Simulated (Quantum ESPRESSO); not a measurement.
# TePb (Fm-3m): phonons against volume, part 2 of 8

Aim: how the vibrations of TePb shift with volume, and the expansion that follows.

Quantum ESPRESSO 7.5; DFT LDA, scalar-relativistic, plane waves, GBRV ultrasoft pseudopotentials.

So far. Step 2 (A first coarse run): The start is under -1.8 GPa at this level and looks like an insulator or semiconductor on this mesh.

**3. Relaxation**

Phonons are second derivatives about a minimum, so cell and atoms are relaxed first, inside the symmetry of the start.

The input, relax.in:

```
&control
   calculation = 'vc-relax'
   prefix = 'x'
   outdir = './tmp'
   pseudo_dir = './pseudo'
   tprnfor = .true.
   tstress = .true.
   forc_conv_thr = 2.0d-05
   etot_conv_thr = 1.0d-07
   nstep = 40
/
&system
   ibrav = 0
   nat = 2
   ntyp = 2
   ecutwfc = 40.0
   ecutrho = 240.0
   occupations = 'fixed'
   nbnd = 12
/
&electrons
   conv_thr = 1.0d-11
   mixing_beta = 0.7
   electron_maxstep = 100
/
&ions
/
&cell
   press_conv_thr = 0.1
/
ATOMIC_SPECIES
 Te    127.6000  Te.upf
 Pb    207.2000  Pb.upf
CELL_PARAMETERS angstrom
     0.000000000    3.231000000    3.231000000
     3.231000000    0.000000000    3.231000000
     3.231000000    3.231000000    0.000000000
ATOMIC_POSITIONS crystal
 Te     0.500000000   0.500000000   0.500000000
 Pb     0.000000000   0.000000000   0.000000000
K_POINTS automatic
 8 8 8 0 0 0
```

On the command line:

```
$ OMP_NUM_THREADS=1 mpirun -n 8 pw.x -nk 8 -in relax.in > relax.out
```

Log:

```text
[banner, memory and clock lines left out]
Program PWSCF v.7.5

     Message from routine setup:
     using ibrav=0 with symmetry is DISCOURAGED, use correct ibrav instead

     G-vector sticks info

     bravais-lattice index     =            0
     lattice parameter (alat)  =       8.6348  a.u.
     unit-cell volume          =     455.2369 (a.u.)^3
     number of atoms/cell      =            2
     number of atomic types    =            2
     number of electrons       =        20.00
     number of Kohn-Sham states=           12
     kinetic-energy cutoff     =      40.0000  Ry
     charge density cutoff     =     240.0000  Ry
     scf convergence threshold =      1.0E-11
     mixing beta               =       0.7000
     number of iterations used =            8  plain     mixing
     energy convergence thresh.=      1.0E-07
     force convergence thresh. =      2.0E-05
     press convergence thresh. =      1.0E-01
     Exchange-correlation= SLA  PZ   NOGX NOGC
                           (   1   1   0   0   0   0   0)
     nstep                     =           40

     celldm(1)=   8.634771  celldm(2)=   0.000000  celldm(3)=   0.000000
     celldm(4)=   0.000000  celldm(5)=   0.000000  celldm(6)=   0.000000

     crystal axes: (cart. coord. in units of alat)
               a(1) = (   0.000000   0.707107   0.707107 )
               a(2) = (   0.707107   0.000000   0.707107 )
               a(3) = (   0.707107   0.707107   0.000000 )

     reciprocal axes: (cart. coord. in units 2 pi/alat)
               b(1) = ( -0.707107  0.707107  0.707107 )
               b(2) = (  0.707107 -0.707107  0.707107 )
               b(3) = (  0.707107  0.707107 -0.707107 )

     PseudoPot. # 1 for Te read from file:
     ./pseudo/Te.upf
     Pseudo is Ultrasoft + core correction, Zval =  6.0
     Using radial grid of  891 points,  5 beta functions with:
                l(1) =   0
                l(2) =   0
                l(3) =   1
                l(4) =   1
                l(5) =   2
     Q(r) pseudized with  6 coefficients,  rinner =    1.800   1.800   1.800
                                                       1.800   1.800

     PseudoPot. # 2 for Pb read from file:
     ./pseudo/Pb.upf
     Pseudo is Ultrasoft + core correction, Zval = 14.0
     Using radial grid of  899 points,  6 beta functions with:
                l(1) =   0
                l(2) =   0
                l(3) =   1
                l(4) =   1
                l(5) =   2
                l(6) =   2
     Q(r) pseudized with  6 coefficients,  rinner =    1.000   1.000   1.000
                                                       1.000   1.000

     atomic species   valence    mass     pseudopotential
     Te                6.00   127.60000     Te( 1.00)
     Pb               14.00   207.20000     Pb( 1.00)

     48 Sym. Ops., with inversion, found

   Cartesian axes

     site n.     atom                  positions (alat units)
         1        Te     tau(   1) = (   0.7071068   0.7071068   0.7071068  )
         2        Pb     tau(   2) = (   0.0000000   0.0000000   0.0000000  )

     number of k points=    29
                       cart. coord. in units 2pi/alat
        k(    1) = (   0.0000000   0.0000000   0.0000000), wk =   0.0039062
        k(    2) = (   0.0883883   0.0883883  -0.0883883), wk =   0.0312500
        k(    3) = (   0.1767767   0.1767767  -0.1767767), wk =   0.0312500
        k(    4) = (   0.2651650   0.2651650  -0.2651650), wk =   0.0312500
        k(    5) = (  -0.3535534  -0.3535534   0.3535534), wk =   0.0156250
        k(    6) = (   0.1767767   0.0000000   0.0000000), wk =   0.0234375
        k(    7) = (   0.2651650   0.0883883  -0.0883883), wk =   0.0937500
        k(    8) = (   0.3535534   0.1767767  -0.1767767), wk =   0.0937500
        k(    9) = (  -0.2651650  -0.4419417   0.4419417), wk =   0.0937500
        k(   10) = (  -0.1767767  -0.3535534   0.3535534), wk =   0.0937500
        k(   11) = (  -0.0883883  -0.2651650   0.2651650), wk =   0.0937500
        k(   12) = (   0.0000000  -0.1767767   0.1767767), wk =   0.0468750
        k(   13) = (   0.3535534   0.0000000   0.0000000), wk =   0.0234375
        k(   14) = (   0.4419417   0.0883883  -0.0883883), wk =   0.0937500
        k(   15) = (  -0.1767767  -0.5303301   0.5303301), wk =   0.0937500
        k(   16) = (  -0.0883883  -0.4419417   0.4419417), wk =   0.0937500
[...]
Dense  grid:    28571 G-vectors     FFT dimensions: (  45,  45,  45)

     Smooth grid:    15593 G-vectors     FFT dimensions: (  36,  36,  36)

     Check: negative core charge=   -0.000002

     Initial potential from superposition of free atoms

     starting charge      19.9980, renormalised to      20.0000

     negative rho (up, down):  1.638E-02 0.000E+00
     Starting wfcs are   13 randomized atomic wfcs

     per-process dynamical memory:    28.4 Mb

     Self-consistent Calculation

     iteration #  1     ecut=    40.00 Ry     beta= 0.70
     Davidson diagonalization with overlap
     ethr =  1.00E-02,  avg # of iterations =  2.2

     Threshold (ethr) on eigenvalues was too large:
     Diagonalizing with lowered threshold

     Davidson diagonalization with overlap
     ethr =  1.61E-04,  avg # of iterations =  2.7

     negative rho (up, down):  1.565E-02 0.000E+00

     total energy              =    -190.61059057 Ry
     estimated scf accuracy    <       0.03131500 Ry

     iteration #  2     ecut=    40.00 Ry     beta= 0.70
     Davidson diagonalization with overlap
     ethr =  1.57E-04,  avg # of iterations =  2.7

     negative rho (up, down):  1.598E-02 0.000E+00

     total energy              =    -190.61925114 Ry
     estimated scf accuracy    <       0.01587711 Ry

     iteration #  3     ecut=    40.00 Ry     beta= 0.70
     Davidson diagonalization with overlap
     ethr =  7.94E-05,  avg # of iterations =  2.2

     negative rho (up, down):  1.597E-02 0.000E+00

     total energy              =    -190.62267738 Ry
     estimated scf accuracy    <       0.00011555 Ry

     iteration #  4     ecut=    40.00 Ry     beta= 0.70
     Davidson diagonalization with overlap
     ethr =  5.78E-07,  avg # of iterations =  8.2

     negative rho (up, down):  1.603E-02 0.000E+00

     total energy              =    -190.62277388 Ry
     estimated scf accuracy    <       0.00005609 Ry

     iteration #  5     ecut=    40.00 Ry     beta= 0.70
     Davidson diagonalization with overlap
     ethr =  2.80E-07,  avg # of iterations =  2.3

     negative rho (up, down):  1.611E-02 0.000E+00

     total energy              =    -190.62278084 Ry
     estimated scf accuracy    <       0.00000529 Ry

[...]
number of k points=    29
                       cart. coord. in units 2pi/alat
[...]
k(   22) = (   0.3584591   0.1792295   0.0000000), wk =   0.0937500
        k(   23) = (  -0.2688443  -0.4480738   0.6273034), wk =   0.1875000
        k(   24) = (  -0.1792295  -0.3584591   0.5376886), wk =   0.0937500
        k(   25) = (  -0.1792295  -0.5376886   0.7169181), wk =   0.0937500
        k(   26) = (  -0.0896148  -0.4480738   0.6273034), wk =   0.1875000
        k(   27) = (   0.0000000  -0.3584591   0.5376886), wk =   0.0937500
        k(   28) = (  -0.7169181   0.1792295  -0.0000000), wk =   0.0468750
        k(   29) = (  -0.7169181   0.3584591  -0.0000000), wk =   0.0234375

     Dense  grid:    27317 G-vectors     FFT dimensions: (  45,  45,  45)

     Smooth grid:    15009 G-vectors     FFT dimensions: (  36,  36,  36)

     Check: negative core charge=   -0.000002

     Initial potential from superposition of free atoms

     starting charge      19.9980, renormalised to      20.0000

[...]
Starting wfcs are   13 randomized atomic wfcs

     per-process dynamical memory:    35.6 Mb

     Self-consistent Calculation

[...]
c_bands:  1 eigenvalues not converged
[...]
total energy              =    -190.62394277 Ry
[...]
iteration #  5     ecut=    40.00 Ry     beta= 0.70
     Davidson diagonalization with overlap
     ethr =  1.01E-07,  avg # of iterations =  5.4

[...]
total energy              =    -190.62395291 Ry
     estimated scf accuracy    <       0.00000189 Ry

     iteration #  6     ecut=    40.00 Ry     beta= 0.70
     Davidson diagonalization with overlap
     ethr =  9.44E-09,  avg # of iterations =  7.5

[...]
total energy              =    -190.62395532 Ry
     estimated scf accuracy    <       0.00000004 Ry

     iteration #  7     ecut=    40.00 Ry     beta= 0.70
     Davidson diagonalization with overlap
     ethr =  1.97E-10,  avg # of iterations = 11.1

     negative rho (up, down):  1.605E-02 0.000E+00

     total energy              =    -190.62395542 Ry
     estimated scf accuracy    <       0.00000003 Ry

     iteration #  8     ecut=    40.00 Ry     beta= 0.70
     Davidson diagonalization with overlap
     ethr =  1.60E-10,  avg # of iterations =  2.4

     negative rho (up, down):  1.605E-02 0.000E+00

     total energy              =    -190.62395543 Ry
     estimated scf accuracy    <          1.2E-09 Ry

     iteration #  9     ecut=    40.00 Ry     beta= 0.70
     Davidson diagonalization with overlap
     ethr =  6.13E-12,  avg # of iterations =  8.7

     negative rho (up, down):  1.605E-02 0.000E+00

     total energy              =    -190.62395543 Ry
     estimated scf accuracy    <          5.6E-11 Ry

     iteration # 10     ecut=    40.00 Ry     beta= 0.70
     Davidson diagonalization with overlap
     ethr =  2.79E-13,  avg # of iterations =  9.1

     negative rho (up, down):  1.605E-02 0.000E+00

     total energy              =    -190.62395543 Ry
     estimated scf accuracy    <          1.5E-11 Ry

     iteration # 11     ecut=    40.00 Ry     beta= 0.70
     Davidson diagonalization with overlap
     ethr =  1.00E-13,  avg # of iterations =  2.9

     negative rho (up, down):  1.605E-02 0.000E+00

     total energy              =    -190.62395543 Ry
     estimated scf accuracy    <          1.6E-12 Ry

     iteration # 12     ecut=    40.00 Ry     beta= 0.70
     Davidson diagonalization with overlap
     ethr =  1.00E-13,  avg # of iterations =  1.0

     negative rho (up, down):  1.605E-02 0.000E+00

     End of self-consistent calculation

          k = 0.0000 0.0000 0.0000 (  1837 PWs)   bands (ev):

[...]
k = 0.0896 0.0896-0.0896 (  1868 PWs)   bands (ev):

[...]
k = 0.1792 0.1792-0.1792 (  1880 PWs)   bands (ev):

[...]
k = 0.2688 0.2688-0.2688 (  1868 PWs)   bands (ev):

[...]
k = 0.1792-0.0000 0.0000 (  1864 PWs)   bands (ev):

[...]
k = 0.2688 0.0896-0.0896 (  1874 PWs)   bands (ev):

[...]
k = 0.3585 0.1792-0.1792 (  1872 PWs)   bands (ev):

[...]
k =-0.0896-0.2688 0.2688 (  1876 PWs)   bands (ev):

[...]
k = 0.0000-0.1792 0.1792 (  1867 PWs)   bands (ev):

[...]
k = 0.3585-0.0000 0.0000 (  1876 PWs)   bands (ev):

[...]
k = 0.4481 0.0896-0.0896 (  1872 PWs)   bands (ev):

[...]
k =-0.1792-0.5377 0.5377 (  1862 PWs)   bands (ev):

[...]
k =-0.0896-0.4481 0.4481 (  1859 PWs)   bands (ev):

[...]
k = 0.0000-0.3585 0.3585 (  1863 PWs)   bands (ev):

[...]
k = 0.5377 0.0000-0.0000 (  1868 PWs)   bands (ev):

[...]
k =-0.0896-0.6273 0.6273 (  1857 PWs)   bands (ev):

[...]
k = 0.0000-0.5377 0.5377 (  1850 PWs)   bands (ev):

[...]
k =-0.7169 0.0000-0.0000 (  1868 PWs)   bands (ev):

[...]
k = 0.3585 0.1792 0.0000 (  1878 PWs)   bands (ev):

    -8.9795  -8.9538  -8.9378  -8.9211  -8.9199  -3.7956   0.2674   5.0528
     6.1312   6.5790   9.8562  10.4053

          k =-0.2688-0.4481 0.6273 (  1865 PWs)   bands (ev):

    -8.9866  -8.9587  -8.9333  -8.9196  -8.9145  -3.2605  -0.4616   4.6892
     5.4108   6.9441   9.3216  10.8081

          k =-0.1792-0.3585 0.5377 (  1868 PWs)   bands (ev):

    -8.9890  -8.9614  -8.9290  -8.9218  -8.9117  -2.9324  -0.8752   4.7301
     4.9507   7.2211   8.9029  11.2706

          k =-0.1792-0.5377 0.7169 (  1863 PWs)   bands (ev):

    -9.0080  -8.9483  -8.9411  -8.9135  -8.9094  -3.1215  -0.1356   4.1158
     4.5402   5.9065  10.9705  11.6134

          k =-0.0896-0.4481 0.6273 (  1859 PWs)   bands (ev):

    -9.0073  -8.9533  -8.9344  -8.9187  -8.9069  -2.7928  -0.5289   3.6680
     4.3296   6.6367   9.9484  12.1828

          k = 0.0000-0.3585 0.5377 (  1863 PWs)   bands (ev):

    -8.9979  -8.9579  -8.9268  -8.9252  -8.9097  -2.8623  -0.6442   3.8547
     4.6515   7.2247   9.1393  11.8902

          k =-0.7169 0.1792-0.0000 (  1858 PWs)   bands (ev):

    -9.0220  -8.9456  -8.9425  -8.9112  -8.9044  -2.7808  -0.1544   3.1084
     4.3495   5.7188  11.4227  11.4663

          k =-0.7169 0.3585-0.0000 (  1856 PWs)   bands (ev):

    -9.0092  -8.9542  -8.9272  -8.9272  -8.9044  -2.6867  -0.5096   3.6579
     3.6579   7.3336   9.2814  12.9028

     highest occupied, lowest unoccupied level (ev):     7.7459    8.2760

!    total energy              =    -190.62395543 Ry
     estimated scf accuracy    <          5.0E-14 Ry

     The total energy is the sum of the following terms:
     one-electron contribution =     -43.98457801 Ry
     hartree contribution      =      34.43694230 Ry
     xc contribution           =     -77.56146026 Ry
     ewald contribution        =    -103.51485945 Ry

     convergence has been achieved in  12 iterations

     negative rho (up, down):  1.605E-02 0.000E+00

     Forces acting on atoms (cartesian axes, Ry/au):

     atom    1 type  1   force =     0.00000000    0.00000000    0.00000000
     atom    2 type  2   force =     0.00000000   -0.00000000    0.00000000

     Total force =     0.000000     Total SCF correction =     0.000000

     Computing stress (Cartesian axis) and pressure

     negative rho (up, down):  1.605E-02 0.000E+00
          total   stress  (Ry/bohr**3)                   (kbar)     P=        0.11
   0.00000072  -0.00000000  -0.00000000            0.11       -0.00       -0.00
  -0.00000000   0.00000072   0.00000000           -0.00        0.11        0.00
  -0.00000000   0.00000000   0.00000072           -0.00        0.00        0.11

     XML data file, charge density, pseudopotentials, collected wavefunctions
```

Elapsed: 69 s, on 8 MPI ranks of AMD EPYC (Zen 3), shared host.

The steps of the relaxation:

```tsv
step	energy less that of the first step (eV)	largest force (eV/Å)	volume (Å³)
1	0.0000	0.0000	67.46
2	-0.0065	0.0000	66.83
3	-0.0131	0.0000	65.88
4	-0.0162	0.0000	64.66
5	-0.0162	0.0000	64.73
6	-0.0162	0.0000	64.73
7	-0.0159	0.0000	64.73
```

```tsv
conventional cell, symmetrised	before	after	change
a (Å)	6.462	6.374	-1.4 %
b (Å)	6.462	6.374	-1.4 %
c (Å)	6.462	6.374	-1.4 %
volume (Å³/atom)	33.73	32.36	-4.0 %
```

The relaxed structure:

```
Te Pb
1.0
     0.00000    3.18678    3.18678
     3.18678    0.00000    3.18678
     3.18678    3.18678    0.00000
Te Pb
1 1
Cartesian
  3.1868 3.1868 3.1868
  0.0000 0.0000 0.0000
```

Numbers from this step:

```
volume per atom   : 32.36 Å³
pressure          : 0.01100 GPa
gap on the k-mesh : 0.5301 eV
```

After the last step pw.x solved the final cell once more on a basis chosen for it, which moves the energy without moving the atoms.

(Part 2 of 8 ends here.)

[Logs are printed without paths, hosts, clocks, repeated set-up lines and the standing remarks that a program may print on its own settings, such as how far it seeks lower states.]

[Hosts, paths, dates, database ids (printed as entryN), source tags and the programs' standing remarks are cut or masked in the printed files.]

[A step with changed settings may run another functional than the one named; its input shows which.]

[Pressures of single members of a volume series are the stress at the run's cutoff; with an incomplete basis they can lie off −dE/dV of the same runs, and they are not shown converged.]
